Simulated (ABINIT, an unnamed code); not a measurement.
## Converging GW for HgS (P3_221) in ABINIT

What does each rung of G0W0 on HgS (P3_221) cost, and what does it buy?

Method: PBE and many-body steps on it, plane waves, in ABINIT 10.8.3.

### Step 1. Starting point

It takes space group P3_221 (No. 154, trigonal). Conventional cell: a = 4.431 Å, b = 4.431 Å, c = 9.746 Å, α = 90.00°, β = 90.00°, γ = 120.00°. Hg has 2 S at 2.39 Å nearest. Nearest to S lie 2 Hg at 2.39 Å. Farther neighbours and most contacts between anions are not listed.

The cell and positions are those that the Materials Project relaxed with its own functionals (PBE, PBE+U or r2SCAN), kept fixed. Spin-orbit coupling is left out unless a step names it.

### Step 2. Empty states on the mesh, 3×3×2 mesh, 360 bands

This step: ABINIT 10.8.3; DFT, PBE, plane waves, norm-conserving pseudopotentials.

The sums over transitions need many empty states on a uniform mesh; this step solves for them.

run.abi reads:

```
acell 3*1.0 Angstrom
rprim 
  4.430708136521 0.000000000020 0.000000000000
  -2.215354068278 3.837105802972 0.000000000000
  0.000000000000 0.000000000000 9.745591000000
ntypat 2
znucl 80 16
natom 6
typat 1 1 1 2 2 2
xred 
  0.241550000000 -0.000000000000 0.666666666667
  0.758450000000 0.758450000000 -0.000000000000
  0.000000000000 0.241550000000 0.333333333333
  0.543488000000 -0.000000000000 0.166666666667
  0.456512000000 0.456512000000 0.500000000000
  0.000000000000 0.543488000000 0.833333333333
pp_dirpath "pseudos"
pseudos "Hg.upf, S.upf"
ecut 29
ngkpt 3 3 2
nshiftk 1
shiftk 0 0 0
kptopt 1
chksymbreak 0
iscf -2
irdden 1
istwfk *1
nband 360
nbdbuf 32
tolwfr 1e-09
nstep 60
prtvol 0
indata_prefix "in"
outdata_prefix "out"
tmpdata_prefix "tmp"
```

Command:

```
> OMP_NUM_THREADS=1 mpirun -n 6 abinit run.abi > log
```

Numbers of over 12 decimals in the logs are rounded to 6 here.

The program printed:

```text
.Version 10.8.3 of ABINIT. v10.8.2 released Aug 2026.

 Symmetries : space group P3_2 2 1 (#154); Bravais hP (primitive hexag.)
[... echo of the input left out ...]
== DATASET  1 ==================================================================
-   mpi_nproc: 6, omp_nthreads: 1 (-1 if OMP is not activated)

--- !DatasetInfo
iteration_state: {dtset: 1, }
dimensions: {natom: 6, nkpt: 6, mband: 360, nsppol: 1, nspinor: 1, nspden: 1, mpw: 8400, }
cutoff_energies: {ecut:  29.0, pawecutdg:  -1.0, }
[...]
3.08514    3.10074    3.10398    3.10398    3.10843    3.11948    3.11952    3.14131
   3.14927    3.14947    3.15694    3.15891    3.16062    3.16685    3.17538    3.17680
 prteigrs : prtvol=0 or 1, do not print more k-points.

== END DATASET(S) ==============================================================
================================================================================

 -outvars: echo values of variables after computation  --------
            nband         360
             nkpt           6
          spgroup         154
 [... the other variables as echoed above ...]

 Calculation completed.
```

The job ended after 5.3 min (6 MPI ranks of Intel Xeon Platinum 8223CL at 3.00GHz (Skylake/Cascade Lake), shared host; peak memory 0.88 GiB).

Numbers from this step:

| Item | Value |
| --- | --- |
| gap | 1.682 eV |
| k of the valence top | 0, 0, 0.5 |
| k of the conduction bottom | 0, 0, 0 |
| least direct gap | 1.694 eV |
| k points computed | 6 |
| lowest point of the top converged band, above the valence top | 77.2643 eV |

On this mesh the gap is 1.682 eV.

The density comes from a self-consistent run that is not shown.

### Step 3. Screening, 3×3×2 mesh, 75 bands, screening to 59.9 eV

The RPA dielectric matrix is built and inverted for each q.

This step: RPA screening on PBE, plane waves, norm-conserving pseudopotentials.

run.abi, as its differences from that of step 2:

```diff
@@ -24,10 +24,11 @@
 chksymbreak 0
-iscf -2
-irdden 1
 istwfk *1
-nband 360
-nbdbuf 32
-tolwfr 1e-09
-nstep 60
-prtvol 0
+occopt 1
+irdwfk 1
+optdriver 3
+nband 75
+ecuteps 2.2
+inclvkb 2
+awtr 1
+symchi 1
 indata_prefix "in"
```

Command:

```
> OMP_NUM_THREADS=1 mpirun -n 8 abinit run.abi > log
```

The program printed:

```text
.Version 10.8.3 of ABINIT. v10.8.2 released Aug 2026.

 Symmetries : space group P3_2 2 1 (#154); Bravais hP (primitive hexag.)
[... echo of the input left out ...]
== DATASET  1 ==================================================================
-   mpi_nproc: 8, omp_nthreads: 1 (-1 if OMP is not activated)

--- !DatasetInfo
iteration_state: {dtset: 1, }
dimensions: {natom: 6, nkpt: 6, mband: 75, nsppol: 1, nspinor: 1, nspden: 1, mpw: 8400, }
cutoff_energies: {ecut:  29.0, pawecutdg:  -1.0, }
electrons: {nelect:   7.80000000E+01, charge:   0.00000000E+00, occopt:   1.00000000E+00, tsmear:   1.00000000E-02, }

 SCREENING: Calculation of the susceptibility and dielectric matrices

 Based on a program developped by R.W. Godby, V. Olevano, G. Onida, and L. Reining.
 Incorporated in ABINIT by V. Olevano, G.-M. Rignanese, and M. Torrent.
.Using double precision arithmetic ; gwpc =  8

[... cell and pseudopotentials left out ...]
--------------------------------------------------------------------------------

 ==== K-mesh for the wavefunctions ====
 Number of points in the irreducible wedge :     6
[... list of points left out ...]
 Together with  6 symmetry operations and time-reversal symmetry
 yields    18 points in the full Brillouin Zone.

 ==== Q-mesh for the screening function ====
 Number of points in the irreducible wedge :     6
[... list of points left out ...]
 Together with  6 symmetry operations and time-reversal symmetry
 yields    18 points in the full Brillouin Zone.

 setmesh: FFT mesh size selected  =    24x   24x   60
          total number of points  =        34560

 vcoul_init : cutoff-mode = AUXILIARY_FUNCTION
 q-points for optical limit:   1
     1)      0.000010    0.000020    0.000030

- screening: taking advantage of time-reversal symmetry
- Maximum band index for partially occupied states nbvw = 39
- Remaining bands to be divided among processors   nbcw = 36
- Number of bands treated by each node ~4

 Number of electrons calculated from density =   78.0000; Expected =   78.0000
 average of density, n =  0.069761
 r_s =    1.5070
 omega_plasma =   25.4778 [eV]

 calculating chi0 at frequencies [eV] :
  1    0.000000E+00    0.000000E+00
  2    0.000000E+00    2.547781E+01

--------------------------------------------------------------------------------
  q-point number  1        q = ( 0.000000, 0.000000, 0.000000) [r.l.u.]
--------------------------------------------------------------------------------
[... chi0 elements left out ...]
 For q-point:  0.000010 0.000020 0.000030
  dielectric constant =   6.2763
  dielectric constant without local fields =   7.5988

  Average fulfillment of the sum rule on Im[epsilon] for q-point    1 :     28.92  [%]
[... wings left out ...]
  q-point number  2        q = ( 0.333333, 0.000000, 0.000000) [r.l.u.]
--------------------------------------------------------------------------------
[... chi0 elements left out ...]
  Average fulfillment of the sum rule on Im[epsilon] for q-point    2 :     30.11  [%]

 [... 4 further q-points ...]
```

Wall time 30 s (8 MPI ranks); peak memory 2.6 GiB.

Numbers from this step:

| Item | Value |
| --- | --- |
| ε∞ with local fields, on this mesh, along the program's q direction | 6.276 |
| the same without local fields | 7.599 |
| plasma frequency | 25.48 eV |
| plane waves in the screening matrix | 175 |

Local fields lower ε∞ by 17 %. On a Γ-centred mesh this coarse the value itself is usually too large, while a short band sum pulls it down.

### Step 4. 75 bands, 59.9 eV

The self-energy is evaluated for the states that the input lists, and the levels follow from it, in one-shot runs by the linearised quasiparticle equation.

This step: G0W0 on PBE, plane waves, norm-conserving pseudopotentials.

run.abi, as its differences from that of step 3:

```diff
@@ -27,8 +27,17 @@
 irdwfk 1
-optdriver 3
+optdriver 4
 nband 75
+gwcalctyp 0
+ecutsigx 29
+symsigma 1
+nkptgw 2
+kptgw 
+  0.0000000000 0.0000000000 0.5000000000
+  0.0000000000 0.0000000000 0.0000000000
+bdgw 
+  38 41
+  38 42
 ecuteps 2.2
-inclvkb 2
-awtr 1
-symchi 1
+irdscr 1
+ppmodel 1
 indata_prefix "in"
```

The program printed:

```text
.Version 10.8.3 of ABINIT. v10.8.2 released Aug 2026.

 Symmetries : space group P3_2 2 1 (#154); Bravais hP (primitive hexag.)
[... echo of the input left out ...]
== DATASET  1 ==================================================================
-   mpi_nproc: 8, omp_nthreads: 1 (-1 if OMP is not activated)

--- !DatasetInfo
iteration_state: {dtset: 1, }
dimensions: {natom: 6, nkpt: 6, mband: 75, nsppol: 1, nspinor: 1, nspden: 1, mpw: 8400, }
cutoff_energies: {ecut:  29.0, pawecutdg:  -1.0, }
electrons: {nelect:   7.80000000E+01, charge:   0.00000000E+00, occopt:   1.00000000E+00, tsmear:   1.00000000E-02, }

 SIGMA: Calculation of the GW corrections

 Based on a program developped by R.W. Godby, V. Olevano, G. Onida, and L. Reining.
 Incorporated in ABINIT by V. Olevano, G.-M. Rignanese, and M. Torrent.
.Using double precision arithmetic ; gwpc =  8

[... cell and pseudopotentials left out ...]
--------------------------------------------------------------------------------

 ==== K-mesh for the wavefunctions ====
 Number of points in the irreducible wedge :     6
[... list of points left out ...]
 Together with  6 symmetry operations and time-reversal symmetry
 yields    18 points in the full Brillouin Zone.

 ==== Q-mesh for screening function ====
 Number of points in the irreducible wedge :     6
[... list of points left out ...]
 Together with  6 symmetry operations and time-reversal symmetry
 yields    18 points in the full Brillouin Zone.

 vcoul_init : cutoff-mode = AUXILIARY_FUNCTION
 q-points for optical limit:   1
     1)      0.000010    0.000020    0.000030
 setmesh: FFT mesh size selected  =    36x   36x   90
          total number of points  =       116640

 Number of electrons calculated from density =   78.0000; Expected =   78.0000
 average of density, n =  0.069761
 r_s =    1.5070
 omega_plasma =   25.4778 [eV]

 === KS Band Gaps ===
  >>>> For spin  1
   Minimum direct gap =   1.6939 [eV], located at k-point      :   0.0000  0.0000  0.0000
   Fundamental gap    =   1.6820 [eV], Top of valence bands at :   0.0000  0.0000  0.5000
                                       Bottom of conduction at :   0.0000  0.0000  0.0000
 SIGMA fundamental parameters:
 PLASMON POLE MODEL  1
 number of plane-waves for SigmaX                 8355
 number of plane-waves for SigmaC and W            175
 number of plane-waves for wavefunctions          8355
 number of bands                                    75
 number of independent spin polarizations            1
 number of spinorial components                      1
 number of k-points in IBZ                           6
 number of q-points in IBZ                           6
 number of symmetry operations                       6
 number of k-points in BZ                           18
 number of q-points in BZ                           18
 number of frequencies for dSigma/dE                 9
 frequency step for dSigma/dE [eV]                0.25
 number of omega for Sigma on real axis              0
 max omega for Sigma on real axis  [eV]           0.00
 zcut for avoiding poles [eV]                     0.10

 EPSILON^-1 parameters (SCR file):
 dimension of the eps^-1 matrix on file            175
 dimension of the eps^-1 matrix used               175
 number of plane-waves for wavefunctions          8355
 number of bands                                    75
 number of q-points in IBZ                           6
 number of frequencies                               2
 number of real frequencies                          1
 number of imag frequencies                          1

 matrix elements of self-energy operator (all in [eV])

 Perturbative Calculation

--- !SelfEnergy_ee
iteration_state: {dtset: 1, }
kpoint     : [   0.000,    0.000,    0.500, ]
spin       : 1
KS_gap     :    2.460
QP_gap     :    3.623
Delta_QP_KS:    1.163
data: !SigmaeeData |
     Band     E0 <VxcDFT>   SigX SigC(E0)      Z dSigC/dE  Sig(E)    E-E0       E
       38   3.629 -14.222 -17.148   3.183   0.776  -0.289 -14.023   0.199   3.829
       39   3.629 -14.222 -17.148   3.183   0.776  -0.289 -14.023   0.199   3.829
       40   6.089 -13.891 -10.136  -2.059   0.804  -0.244 -12.528   1.363   7.452
       41   6.089 -13.891 -10.136  -2.059   0.804  -0.244 -12.528   1.363   7.452

--- !SelfEnergy_ee
iteration_state: {dtset: 1, }
kpoint     : [   0.000,    0.000,    0.000, ]
spin       : 1
KS_gap     :    1.694
QP_gap     :    2.712
Delta_QP_KS:    1.018
data: !SigmaeeData |
     Band     E0 <VxcDFT>   SigX SigC(E0)      Z dSigC/dE  Sig(E)    E-E0       E
       38   3.618 -14.136 -17.051   3.181   0.776  -0.289 -13.930   0.206   3.824
       39   3.618 -14.136 -17.051   3.181   0.776  -0.289 -13.930   0.206   3.824
       40   5.311 -14.417 -11.225  -1.670   0.805  -0.243 -13.193   1.224   6.536
       41   7.068 -11.664  -7.638  -2.489   0.813  -0.230 -10.414   1.250   8.317
       42   7.068 -11.664  -7.638  -2.489   0.813  -0.230 -10.414   1.250   8.317

== END DATASET(S) ==============================================================
================================================================================

 -outvars: echo values of variables after computation  --------
           etotal      0.0000000000E+00
            nband          75
             nkpt           6
          spgroup         154
 [... the other variables as echoed above ...]

 Calculation completed.
```

Wall time 6.7 s (8 MPI ranks); peak memory 1.6 GiB.

Numbers from this step:

- G0W0 gap on the points computed: 2.707 eV
- starting gap on the mesh: 1.682 eV
- k of the valence top: 0, 0, 0.5
- k of the conduction bottom: 0, 0, 0
- Z at the valence top: 0.776
- Z at the conduction bottom: 0.805
- least direct G0W0 gap on the computed points: 2.712 eV

The gap on the mesh goes from 1.68 eV to 2.71 eV, a correction of +1.03 eV.

### Step 5. Screening, 3×3×2 mesh, 157 bands, screening to 114.3 eV

This step: RPA screening on PBE, plane waves, norm-conserving pseudopotentials.

run.abi, as its differences from that of step 4:

```diff
@@ -27,17 +27,8 @@
 irdwfk 1
-optdriver 4
-nband 75
-gwcalctyp 0
-ecutsigx 29
-symsigma 1
-nkptgw 2
-kptgw 
-  0.0000000000 0.0000000000 0.5000000000
-  0.0000000000 0.0000000000 0.0000000000
-bdgw 
-  38 41
-  38 42
-ecuteps 2.2
-irdscr 1
-ppmodel 1
+optdriver 3
+nband 157
+ecuteps 4.2
+inclvkb 2
+awtr 1
+symchi 1
 indata_prefix "in"
```

The program printed:

```text
.Version 10.8.3 of ABINIT. v10.8.2 released Aug 2026.

 Symmetries : space group P3_2 2 1 (#154); Bravais hP (primitive hexag.)
[... echo of the input left out ...]
== DATASET  1 ==================================================================
-   mpi_nproc: 8, omp_nthreads: 1 (-1 if OMP is not activated)

--- !DatasetInfo
iteration_state: {dtset: 1, }
dimensions: {natom: 6, nkpt: 6, mband: 157, nsppol: 1, nspinor: 1, nspden: 1, mpw: 8400, }
cutoff_energies: {ecut:  29.0, pawecutdg:  -1.0, }
electrons: {nelect:   7.80000000E+01, charge:   0.00000000E+00, occopt:   1.00000000E+00, tsmear:   1.00000000E-02, }

 SCREENING: Calculation of the susceptibility and dielectric matrices

 Based on a program developped by R.W. Godby, V. Olevano, G. Onida, and L. Reining.
 Incorporated in ABINIT by V. Olevano, G.-M. Rignanese, and M. Torrent.
.Using double precision arithmetic ; gwpc =  8

[... cell and pseudopotentials left out ...]
--------------------------------------------------------------------------------

 ==== K-mesh for the wavefunctions ====
 Number of points in the irreducible wedge :     6
[... list of points left out ...]
 Together with  6 symmetry operations and time-reversal symmetry
 yields    18 points in the full Brillouin Zone.

 ==== Q-mesh for the screening function ====
 Number of points in the irreducible wedge :     6
[... list of points left out ...]
 Together with  6 symmetry operations and time-reversal symmetry
 yields    18 points in the full Brillouin Zone.

 setmesh: FFT mesh size selected  =    30x   30x   72
          total number of points  =        64800

 vcoul_init : cutoff-mode = AUXILIARY_FUNCTION
 q-points for optical limit:   1
     1)      0.000010    0.000020    0.000030

- screening: taking advantage of time-reversal symmetry
- Maximum band index for partially occupied states nbvw = 39
- Remaining bands to be divided among processors   nbcw = 118
- Number of bands treated by each node ~14

 Number of electrons calculated from density =   78.0000; Expected =   78.0000
 average of density, n =  0.069761
 r_s =    1.5070
 omega_plasma =   25.4778 [eV]

 calculating chi0 at frequencies [eV] :
  1    0.000000E+00    0.000000E+00
  2    0.000000E+00    2.547781E+01

--------------------------------------------------------------------------------
  q-point number  1        q = ( 0.000000, 0.000000, 0.000000) [r.l.u.]
--------------------------------------------------------------------------------
[... chi0 elements left out ...]
 For q-point:  0.000010 0.000020 0.000030
  dielectric constant =   6.3295
  dielectric constant without local fields =   7.7796

  Average fulfillment of the sum rule on Im[epsilon] for q-point    1 :     56.80  [%]
[... wings left out ...]
  q-point number  2        q = ( 0.333333, 0.000000, 0.000000) [r.l.u.]
--------------------------------------------------------------------------------
[... chi0 elements left out ...]
  Average fulfillment of the sum rule on Im[epsilon] for q-point    2 :     58.77  [%]

 [... 4 further q-points ...]
```

Elapsed: 2.6 min, on 8 MPI ranks; peak memory 4.3 GiB; 20 min of CPU time.

This step gave:

```yaml
eps_infinity_with_local_fields_on_this_mesh_along_the_program_s_q_direction: 6.330
the_same_without_local_fields: 7.780
plasma_frequency: 25.48 eV
plane_waves_in_the_screening_matrix: 461
```

[end of part 1 of 2]

[Paths, hosts, dates, memory and timing lines, banners, echoed tables and standing remarks are left out of the program output.]

[Logs are printed without paths, hosts, clocks, repeated set-up lines and the standing remarks that a program may print on its own settings, such as how far it seeks lower states.]

[Runs of the session that timed out or met a known fault of the program may be left out.]

[Hosts, paths, dates, database ids (printed as entryN), source tags and the programs' standing remarks are cut or masked in the printed files.]

[G0W0 gaps are taken among the corrected bands and points alone; a level outside them can change the order at an edge.]

[Where the unnamed code stands beside ABINIT at settings called matched, ABINIT's density can come from a denser mesh and the files from another edition; pairs whose starting gaps differed by over 0.03 eV were left out, so agreement reads better than it is.]
